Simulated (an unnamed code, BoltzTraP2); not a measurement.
**MnO2: deformation potentials from strained cells**

What does a small strain do to the gap and valleys of MnO2? The cell was relaxed beforehand at this level; its volume lies 5.3 % under that of the starting entry.

Method: DFT LDA+U, scalar-relativistic, plane waves, PAW, in the unnamed code.

### Step 1. Set-up

Symmetry: R-3m, No. 166, trigonal system. Conventional cell: a = 2.853 Å, b = 2.853 Å, c = 13.064 Å, α = 90.00°, β = 90.00°, γ = 120.00°. Mn has 6 O at 1.89 Å nearest. O has 3 Mn at 1.89 Å nearest. Farther neighbours and most contacts between anions are not listed.

### Step 2. Tight relaxation

The runs that follow take small differences, which need a base closer to rest than an ordinary relaxation gives.

input.yaml reads:

```yaml
crystal:
  lattice:
    - [1.4265561612, 0.8236225837, 4.3547420577]
    - [-1.4265561612, 0.8236225837, 4.3547420577]
    - [0.0, -1.6472451674, 4.3547420577]
  atoms:
    - { symbol: Mn, position: [1.0, 0.0, 0.0], spin: 2.99 }
    - { symbol: O, position: [0.261983275, 0.261983275, 0.261983275] }
    - { symbol: O, position: [0.738016725, 0.738016725, 0.738016725] }
kpoints:
  mp_grid: { grid: [12, 12, 12] }
hamiltonian:
  xc: lda
  hubbard: { sites: [{ species: Mn, l: d, u_eff: 3.9 }] }
scf:
  occupations: { method: gaussian, width: 0.02 }
output:
  forces: true
  stress: true
  eigenvalues: true
  populations: true
magnetization:
  spin_polarized: true
relax:
  adjacent_minimum: "off"
  f_tol: 0.001
  max_steps: 60
  cell: { stress_tol: 0.01 }
```

Launch:

```sh
> dft run input.yaml --threads 2 --pin off --max-ram 5120MiB --backend cpu --events-out ev --progress --plain --runs-dir out
```

Numbers of over 12 decimals in the logs are rounded to 6 here.

Log:

```text
[...]
- [0, -1.647365, 4.349535]
  atoms:
    - { symbol: Mn, position: [1.0, -5.551115123125783e-17, 0.0] }
    - { symbol: O, position: [0.261915, 0.261915, 0.261915] }
    - { symbol: O, position: [0.738085, 0.738085, 0.738085] }
--- Löwdin populations: 3 sites ---
  site symbol       q [e]    m [muB]
     0     Mn     13.6077     3.1131
     1      O      6.6350    -0.0684
     2      O      6.6350    -0.0684
  spilling = 0.004528 (of n_electrons = 27.000000)
[key lines of the parts left out:]
SCF converged after 9 iterations
Magnetization: 3.0000 μB (15.0000 up, 12.0000 down)
Free energy (F): -4948.883562 eV
Fermi energy:    8.894436 eV
P = ⅓ Tr σ = 0.0035 GPa (0.035 kbar)
```

Elapsed: 21 s, on 2 threads of AMD EPYC 9R45, shared host; peak memory 0.58 GiB.

Relaxation path:

```csv
step,energy less that of the first step (eV),largest force component (eV/Å),pressure (GPa),volume (Å³)
1,0.0000,0.0011,-0.02,30.70
2,-0.0003,0.0014,0.02,30.66
3,-0.0003,0.0002,0.01,30.66
4,-0.0003,0.0001,0.00,30.66
5*,0.0000,0.0001,-0.02,30.66
6,0.0001,0.0000,0.00,30.67
7*,0.0000,0.0000,0.00,30.67
```

Relaxation steps marked * repeat the geometry before them on a plane-wave basis chosen anew for their cell, so energy and pressure can jump there.

Forces are held to the 12 operations that the run works with; a distortion that breaks them can't arise in this run.

```csv
"conventional cell, symmetrised",before,after,change
a (Å),2.853,2.853,+0.0 %
b (Å),2.853,2.853,+0.0 %
c (Å),13.064,13.049,-0.1 %
volume (Å³/atom),10.23,10.22,-0.1 %
```

The relaxed structure:

```
Mn O
1.0
     1.42666    0.82368    4.34953
    -1.42666    0.82368    4.34953
     0.00000   -1.64737    4.34953
Mn O
1 2
Direct
  0.00000 0.00000 0.00000
  0.26192 0.26192 0.26192
  0.73808 0.73808 0.73808
```

This step gave:

```yaml
free_energy: -4948.8836 eV
magnetization: 3.000 μB
absolute_magnetization: 3.375 μB
site_moments: 2.716, -0.07628, -0.07628 μB
pressure: 0.003450 GPa
energy_per_atom: -1649.6279 eV
volume_per_atom: 10.22 Å³
gap_by_spin: 1.775, 2.651 eV
vbm_k: 0.1667, 0.1667, 0.3333
cbm_k: 0.1667, 0.1667, -0.5
gap_on_the_ground_state_mesh: 1.775 eV
direct_gap_on_the_ground_state_mesh: 1.910 eV
```

### Step 3. Curvature at the band edges

The curvature is taken from levels at small steps around each extremum, in 13 directions and at two step lengths.

input.yaml reads:

```yaml
crystal:
  lattice:
    - [1.4266601996, 0.8236826503, 4.3495347885]
    - [-1.4266601996, 0.8236826503, 4.3495347885]
    - [0.0, -1.6473653006, 4.3495347885]
  atoms:
    - { symbol: Mn, position: [1.0, 0.0, 0.0], spin: 2.99 }
    - { symbol: O, position: [0.2619152263, 0.2619152263, 0.2619152263] }
    - { symbol: O, position: [0.7380847737, 0.7380847737, 0.7380847737] }
kpoints:
  mp_grid: { grid: [12, 12, 12] }
hamiltonian:
  xc: lda
  hubbard: { sites: [{ species: Mn, l: d, u_eff: 3.9 }] }
scf:
  occupations: { method: gaussian, width: 0.01 }
  n_extra_bands: 9
output:
  eigenvalues: true
  populations: true
  eigenstates:
    kpoints:
      - [0.214497968, 0.214497968, -0.493070684]
      - [0.216314448, 0.212681488, -0.493070684]
      - [0.215546713, 0.215546713, -0.495168175]
      - [0.220035968, 0.220035968, -0.487532684]
      - [0.216523988, 0.213955097, -0.494553834]
      - [0.215040838, 0.212471947, -0.491587534]
      - [0.21969837, 0.21712948, -0.489154727]
      - [0.211866456, 0.209297565, -0.496986641]
      [... 257 more points cut here ...]
magnetization:
  spin_polarized: true
checkpoint:
  read: start.run
  write: ck
  compress: false
  write_wavefunctions: false
  write_every: 100000
```

Log:

```text
[...]
Crystal: 3 atoms, lattice volume = 30.667 Å³
Basis set: ecut = 420 eV, 591 PW (Γ), FFT grids on a1−a3, a2−a3, a3
Bands: 23, of which v1, the nominal top of the filled ones, is band 14 counted from 1 (13 counted from 0)
Symmetry: 12 space group operations
[...]
k-points: 189 of 1728
[...]
k-point 2 ↑: bands = [... 10 lower, 3.9329, 6.4686, 7.3251, 7.3314, 7.9724, 10.4572, 11.0604, 17.0155, ... 5 higher]
  k-point 188 ↓: bands = [... 10 lower, 7.0713, 7.0713, 10.4500, 10.4500, 11.9241, 13.3253, 13.3253, 18.2269, ... 5 higher]
Occupation matrices written to <dir>
--- Löwdin populations: 3 sites ---
  site symbol       q [e]    m [muB]
     0     Mn     13.6077     3.1131
     1      O      6.6350    -0.0684
     2      O      6.6350    -0.0684
  spilling = 0.004528 (of n_electrons = 27.000000)
[key lines of the parts left out:]
SCF converged after 2 iterations
Magnetization: 3.0000 μB (15.0000 up, 12.0000 down)
Free energy (F): -4948.883562 eV
Fermi energy:    8.894432 eV
```

Run time: 4 s. Hardware: 2 threads; peak memory 0.53 GiB.

This step gave:

```yaml
gap: 1.694 eV
least_direct_gap_at_the_extrema: 1.965 eV
```

Principal masses from central differences at 0.008 and 0.03 1/Å; none where several bands meet, where no mass tensor could be fitted or where the gap at the point is too small for a parabola. Band extrema:

```csv
band,point,k1,k2,k3,valleys in the zone,degeneracy,E - E_VBM (eV),direct gap there (eV),m1 (m_e),m2 (m_e),m3 (m_e),DOS mass of one valley (m_e),conductivity mass (m_e),non-parabolicity (1/eV)
conduction,"(0.21,0.21,0.51)",0.2145,0.2145,-0.4931,6,1,1.694,1.965,0.549,1.05,1.08,0.851,0.809,-
conduction,Γ-S_0 0.76,0,0.2639,-0.2639,6,1,2.143,2.809,1.07,2.22,2.58,1.83,1.7,-
conduction,Γ,0,0,0,1,2,2.436,2.691,-,-,-,-,-,-
valence,"(0.24,0.24,0.39)",0.2446,0.2446,0.3905,6,1,0,2.528,1.51,10.1,12.8,5.8,3.58,-
valence,"(0.12,0.25,0.04)",0.1155,0.2492,0.0428,12,1,-0.0193,2.418,1.74,4.51,29.1,6.11,3.61,-
```

The refined gap is 1.694 eV, 81 meV under the value on the ground-state mesh, which misses an extremum.

### Step 4. Strained cell: uniform, +0.5 %

Uniform scaling of the cell gives the volume potentials and the stiffness against it.

The cell differs from the one that the last finished run ended in (a 4.651 → 4.674 Å, b 4.651 → 4.674 Å, c 4.651 → 4.674 Å).

input.yaml reads:

```yaml
crystal:
  lattice:
    - [1.4337935006, 0.8278010636, 4.3712824624]
    - [-1.4337935006, 0.8278010636, 4.3712824624]
    - [0.0, -1.6556021271, 4.3712824624]
  atoms:
    - { symbol: Mn, position: [1.0, 0.0, 0.0], spin: 2.99 }
    - { symbol: O, position: [0.2619152263, 0.2619152263, 0.2619152263] }
    - { symbol: O, position: [0.7380847737, 0.7380847737, 0.7380847737] }
kpoints:
  mp_grid: { grid: [9, 9, 9] }
hamiltonian:
  xc: lda
  hubbard: { sites: [{ species: Mn, l: d, u_eff: 3.9 }] }
scf:
  occupations: { method: gaussian, width: 0.01 }
  n_extra_bands: 6
output:
  forces: true
  stress: true
  eigenvalues: true
  populations: true
  eigenstates:
    kpoints:
      - [-0.214497968, -0.214497968, 0.493070684]
      - [-0.214497968, 0.493070684, -0.214497968]
      - [0.493070684, -0.214497968, -0.214497968]
      - [0.0, -0.263917919, 0.263917919]
      - [-0.263917919, 0.0, 0.263917919]
      - [-0.263917919, 0.263917919, 0.0]
      - [-0.244639937, -0.244639937, -0.390487007]
      - [-0.244639937, -0.390487007, -0.244639937]
      - [-0.390487007, -0.244639937, -0.244639937]
  write_potential: true
  volumetric_format: npy
magnetization:
  spin_polarized: true
relax:
  adjacent_minimum: "off"
  f_tol: 0.002
  max_steps: 30
```

Log:

```text
[...]
atoms:
    - { symbol: Mn, position: [1.0, 0.0, -5.551115123125783e-17] }
    - { symbol: O, position: [0.262704, 0.262704, 0.262704] }
    - { symbol: O, position: [0.737296, 0.737296, 0.737296] }
--- Löwdin populations: 3 sites ---
  site symbol       q [e]    m [muB]
     0     Mn     13.6019     3.1313
     1      O      6.6379    -0.0778
     2      O      6.6379    -0.0778
  spilling = 0.004530 (of n_electrons = 27.000000)
[key lines of the parts left out:]
SCF converged after 5 iterations
Magnetization: 3.0000 μB (15.0000 up, 12.0000 down)
Free energy (F): -4948.881258 eV
Fermi energy:    8.630890 eV
P = ⅓ Tr σ = -1.5638 GPa (-15.638 kbar)
```

The job ended after 6.3 s (2 threads; peak memory 0.48 GiB).

Relaxation path:

```csv
step,energy less that of the first step (eV),largest force component (eV/Å)
1,0.0000,0.1984
2,-0.0017,0.0862
3,-0.0021,0.0008
4,-0.0021,0.0007
```

The run keeps the 12 symmetry operations that it works with, so distortions that break them were not tested.

The atoms that moved most (Å):

```csv
atom,dx,dy,dz,length
O2,0.000,0.000,0.010,0.010
O3,0.000,0.000,-0.010,0.010
```

The relaxed structure:

```
Mn O
1.0
     1.43379    0.82780    4.37128
    -1.43379    0.82780    4.37128
     0.00000   -1.65560    4.37128
Mn O
1 2
Direct
  0.00000 0.00000 0.00000
  0.26270 0.26270 0.26270
  0.73730 0.73730 0.73730
```

From the run's Fermi level; bands 1 to 27 are filled; both spin channels merged, filled and empty levels each in order. Levels at the listed points:

```csv
k1,k2,k3,band 25 (eV),band 26 (eV),band 27 (eV),band 28 (eV),band 29 (eV),band 30 (eV)
-0.2145,-0.2145,0.4931,-1.778,-1.603,-1.115,0.804,1.945,2.12
-0.2145,0.4931,-0.2145,-1.778,-1.603,-1.115,0.804,1.945,2.12
0.4931,-0.2145,-0.2145,-1.778,-1.603,-1.115,0.804,1.945,2.12
0,-0.2639,0.2639,-2.501,-2.389,-1.524,1.271,1.689,2.178
-0.2639,0,0.2639,-2.501,-2.389,-1.524,1.271,1.689,2.178
-0.2639,0.2639,0,-2.501,-2.389,-1.524,1.271,1.689,2.178
-0.2446,-0.2446,-0.3905,-1.729,-1.606,-0.8652,1.653,1.798,2.011
-0.2446,-0.3905,-0.2446,-1.729,-1.606,-0.8652,1.653,1.798,2.011
-0.3905,-0.2446,-0.2446,-1.729,-1.606,-0.8652,1.653,1.798,2.011
```

The pressure is -1.56 GPa.

From the first step to the last the energy fell by 0.002 eV, and the largest move was 0.010 Å (O2 and 1 other atom alike).

### Step 5. Strained cell: uniform, -0.5 %

The same strain reversed: the difference of the two runs gives the linear term.

The cell differs from the one that the last finished run ended in (a 4.674 → 4.628 Å, b 4.674 → 4.628 Å, c 4.674 → 4.628 Å).

Changes to input.yaml since step 4:

```diff
@@ -2,5 +2,5 @@
   lattice:
-    - [1.4337935006, 0.8278010636, 4.3712824624]
-    - [-1.4337935006, 0.8278010636, 4.3712824624]
-    - [0.0, -1.6556021271, 4.3712824624]
+    - [1.4195268987, 0.8195642371, 4.3277871145]
+    - [-1.4195268987, 0.8195642371, 4.3277871145]
+    - [0.0, -1.6391284741, 4.3277871145]
   atoms:
```

Log:

```text
[...]
Crystal: 3 atoms, lattice volume = 30.210 Å³
Basis set: ecut = 420 eV, 579 PW (Γ), FFT grids on a1−a2, a2, −a2+a3
Bands: 20, of which v1, the nominal top of the filled ones, is band 14 counted from 1 (13 counted from 0)
Symmetry: 12 space group operations
[...]
k-points: 85 of 729
[...]
atoms:
    - { symbol: Mn, position: [1.0, -5.551115123125783e-17, 0.0] }
    - { symbol: O, position: [0.261125, 0.261125, 0.261125] }
    - { symbol: O, position: [0.738875, 0.738875, 0.738875] }
--- Löwdin populations: 3 sites ---
  site symbol       q [e]    m [muB]
     0     Mn     13.6137     3.0950
     1      O      6.6320    -0.0591
     2      O      6.6320    -0.0591
  spilling = 0.004525 (of n_electrons = 27.000000)
[key lines of the parts left out:]
SCF converged after 4 iterations
Magnetization: 3.0000 μB (15.0000 up, 12.0000 down)
Free energy (F): -4948.881180 eV
Fermi energy:    9.151653 eV
P = ⅓ Tr σ = 1.6911 GPa (16.911 kbar)
```

Elapsed: 6.4 s, on 2 threads; peak memory 0.47 GiB; 12 s of CPU time.

Relaxation path:

```csv
step,energy less that of the first step (eV),largest force component (eV/Å)
1,0.0000,0.2098
2,-0.0017,0.0932
3,-0.0022,0.0010
4,-0.0022,0.0010
```

The run keeps the 12 symmetry operations that it works with, so distortions that break them were not tested.

The atoms that moved most (Å):

```csv
atom,dx,dy,dz,length
O2,0.000,0.000,-0.010,0.010
O3,0.000,0.000,0.010,0.010
```

The relaxed structure:

```xyz
3
Lattice="1.4195 0.8196 4.3278 -1.4195 0.8196 4.3278 0.0000 -1.6391 4.3278" Properties=species:S:1:pos:R:3 pbc="T T T"
Mn    1.4195    0.8196    4.3278
O     0.0000    0.0000    3.3903
O     0.0000    0.0000    9.5931
```

From the run's Fermi level; bands 1 to 27 are filled; both spin channels merged, filled and empty levels each in order. Levels at the listed points:

```csv
k1,k2,k3,band 25 (eV),band 26 (eV),band 27 (eV),band 28 (eV),band 29 (eV),band 30 (eV)
-0.2145,-0.2145,0.4931,-1.865,-1.702,-1.178,0.8296,1.819,2.128
-0.2145,0.4931,-0.2145,-1.865,-1.702,-1.178,0.8296,1.819,2.128
0.4931,-0.2145,-0.2145,-1.865,-1.702,-1.178,0.8296,1.819,2.128
0,-0.2639,0.2639,-2.66,-2.454,-1.561,1.261,1.755,2.127
-0.2639,0,0.2639,-2.66,-2.454,-1.561,1.261,1.755,2.127
-0.2639,0.2639,0,-2.66,-2.454,-1.561,1.261,1.755,2.127
-0.2446,-0.2446,-0.3905,-1.799,-1.652,-0.8886,1.649,1.692,1.929
-0.2446,-0.3905,-0.2446,-1.799,-1.652,-0.8886,1.649,1.692,1.929
-0.3905,-0.2446,-0.2446,-1.799,-1.652,-0.8886,1.649,1.692,1.929
```

The pressure is 1.69 GPa.

First to last step the energy falls by 0.002 eV; the largest move, 0.010 Å, is that of O2 and 1 other atom alike.

### Step 6. Strained cell: along x, +0.5 %

A stretch along x gives the potentials and stresses for that axis.

Changes to input.yaml since step 5:

```diff
@@ -2,5 +2,5 @@
   lattice:
-    - [1.4195268987, 0.8195642371, 4.3277871145]
-    - [-1.4195268987, 0.8195642371, 4.3277871145]
-    - [0.0, -1.6391284741, 4.3277871145]
+    - [1.4337935006, 0.8236826503, 4.3495347885]
+    - [-1.4337935006, 0.8236826503, 4.3495347885]
+    - [0.0, -1.6473653006, 4.3495347885]
   atoms:
```

Log:

```text
[...]
Crystal: 3 atoms, lattice volume = 30.821 Å³
Basis set: ecut = 420 eV, 603 PW (Γ), FFT grids on a1−a2, a2, −a2+a3
Bands: 20, of which v1, the nominal top of the filled ones, is band 14 counted from 1 (13 counted from 0)
Symmetry: 4 space group operations
[...]
k-points: 205 of 729
[...]
atoms:
    - { symbol: Mn, position: [1.0, -5.551115123125783e-17, 0.0] }
    - { symbol: O, position: [0.262447, 0.262447, 0.261544] }
    - { symbol: O, position: [0.737553, 0.737553, 0.738456] }
--- Löwdin populations: 3 sites ---
  site symbol       q [e]    m [muB]
     0     Mn     13.6049     3.1222
     1      O      6.6364    -0.0730
     2      O      6.6364    -0.0730
  spilling = 0.004527 (of n_electrons = 27.000000)
[key lines of the parts left out:]
SCF converged after 4 iterations
Magnetization: 3.0000 μB (15.0000 up, 12.0000 down)
Free energy (F): -4948.882608 eV
Fermi energy:    8.796174 eV
P = ⅓ Tr σ = -0.7260 GPa (-7.260 kbar)
```

Wall time 15 s (2 threads); peak memory 0.61 GiB.

Hardly anything moved in the relaxation; the energy changed by under 0.2 meV an atom.

From the run's Fermi level; bands 1 to 27 are filled; both spin channels merged, filled and empty levels each in order. Levels at the listed points:

```csv
k1,k2,k3,band 25 (eV),band 26 (eV),band 27 (eV),band 28 (eV),band 29 (eV),band 30 (eV)
-0.2145,-0.2145,0.4931,-1.801,-1.615,-1.105,0.8273,1.928,2.118
-0.2145,0.4931,-0.2145,-1.79,-1.627,-1.134,0.8053,1.915,2.131
0.4931,-0.2145,-0.2145,-1.79,-1.627,-1.134,0.8053,1.915,2.131
0,-0.2639,0.2639,-2.545,-2.4,-1.53,1.263,1.724,2.172
-0.2639,0,0.2639,-2.545,-2.4,-1.53,1.263,1.724,2.172
-0.2639,0.2639,0,-2.531,-2.401,-1.53,1.286,1.688,2.167
-0.2446,-0.2446,-0.3905,-1.734,-1.625,-0.8487,1.664,1.788,1.987
-0.2446,-0.3905,-0.2446,-1.742,-1.609,-0.8684,1.652,1.77,1.999
-0.3905,-0.2446,-0.2446,-1.742,-1.609,-0.8684,1.652,1.77,1.999
```

### Step 7. Strained cell: along x, -0.5 %

The same strain reversed: the difference of the two runs gives the linear term.

Changes to input.yaml since step 6:

```diff
@@ -2,4 +2,4 @@
   lattice:
-    - [1.4337935006, 0.8236826503, 4.3495347885]
-    - [-1.4337935006, 0.8236826503, 4.3495347885]
+    - [1.4195268987, 0.8236826503, 4.3495347885]
+    - [-1.4195268987, 0.8236826503, 4.3495347885]
     - [0.0, -1.6473653006, 4.3495347885]
```

Log:

```text
[...]
Crystal: 3 atoms, lattice volume = 30.514 Å³
Basis set: ecut = 420 eV, 591 PW (Γ), FFT grids on a1−a2, a2, −a2+a3
Bands: 20, of which v1, the nominal top of the filled ones, is band 14 counted from 1 (13 counted from 0)
Symmetry: 4 space group operations
[...]
k-points: 205 of 729
[...]
atoms:
    - { symbol: Mn, position: [1.0, -5.551115123125783e-17, 0.0] }
    - { symbol: O, position: [0.261370, 0.261370, 0.262310] }
    - { symbol: O, position: [0.738630, 0.738630, 0.737690] }
--- Löwdin populations: 3 sites ---
  site symbol       q [e]    m [muB]
     0     Mn     13.6105     3.1041
     1      O      6.6336    -0.0638
     2      O      6.6336    -0.0638
  spilling = 0.004528 (of n_electrons = 27.000000)
[key lines of the parts left out:]
SCF converged after 4 iterations
Magnetization: 3.0000 μB (15.0000 up, 12.0000 down)
Free energy (F): -4948.882635 eV
Fermi energy:    8.968728 eV
P = ⅓ Tr σ = 0.7575 GPa (7.575 kbar)
```

The job ended after 15 s (2 threads; peak memory 0.6 GiB; 28 s of CPU time).

Hardly anything moved in the relaxation; the energy changed by under 0.2 meV an atom.

From the run's Fermi level; bands 1 to 27 are filled; both spin channels merged, filled and empty levels each in order. Levels at the listed points:

```csv
k1,k2,k3,band 25 (eV),band 26 (eV),band 27 (eV),band 28 (eV),band 29 (eV),band 30 (eV)
-0.2145,-0.2145,0.4931,-1.826,-1.675,-1.178,0.8191,1.85,2.142
-0.2145,0.4931,-0.2145,-1.835,-1.663,-1.148,0.8408,1.864,2.131
0.4931,-0.2145,-0.2145,-1.835,-1.663,-1.148,0.8408,1.864,2.131
0,-0.2639,0.2639,-2.601,-2.43,-1.543,1.282,1.732,2.147
-0.2639,0,0.2639,-2.601,-2.43,-1.543,1.282,1.732,2.147
-0.2639,0.2639,0,-2.616,-2.428,-1.543,1.26,1.768,2.151
-0.2446,-0.2446,-0.3905,-1.779,-1.62,-0.8917,1.65,1.716,1.967
-0.2446,-0.3905,-0.2446,-1.771,-1.636,-0.8724,1.662,1.734,1.954
-0.3905,-0.2446,-0.2446,-1.771,-1.636,-0.8724,1.662,1.734,1.954
```

(Continued in part 2 of 2.)

[Launcher and loader lines and one remark on files are left out of these logs.]

[Logs are printed without paths, hosts, clocks, repeated set-up lines and the standing remarks that a program may print on its own settings, such as how far it seeks lower states.]

[Hosts, paths, dates, database ids (printed as entryN), source tags and the programs' standing remarks are cut or masked in the printed files.]
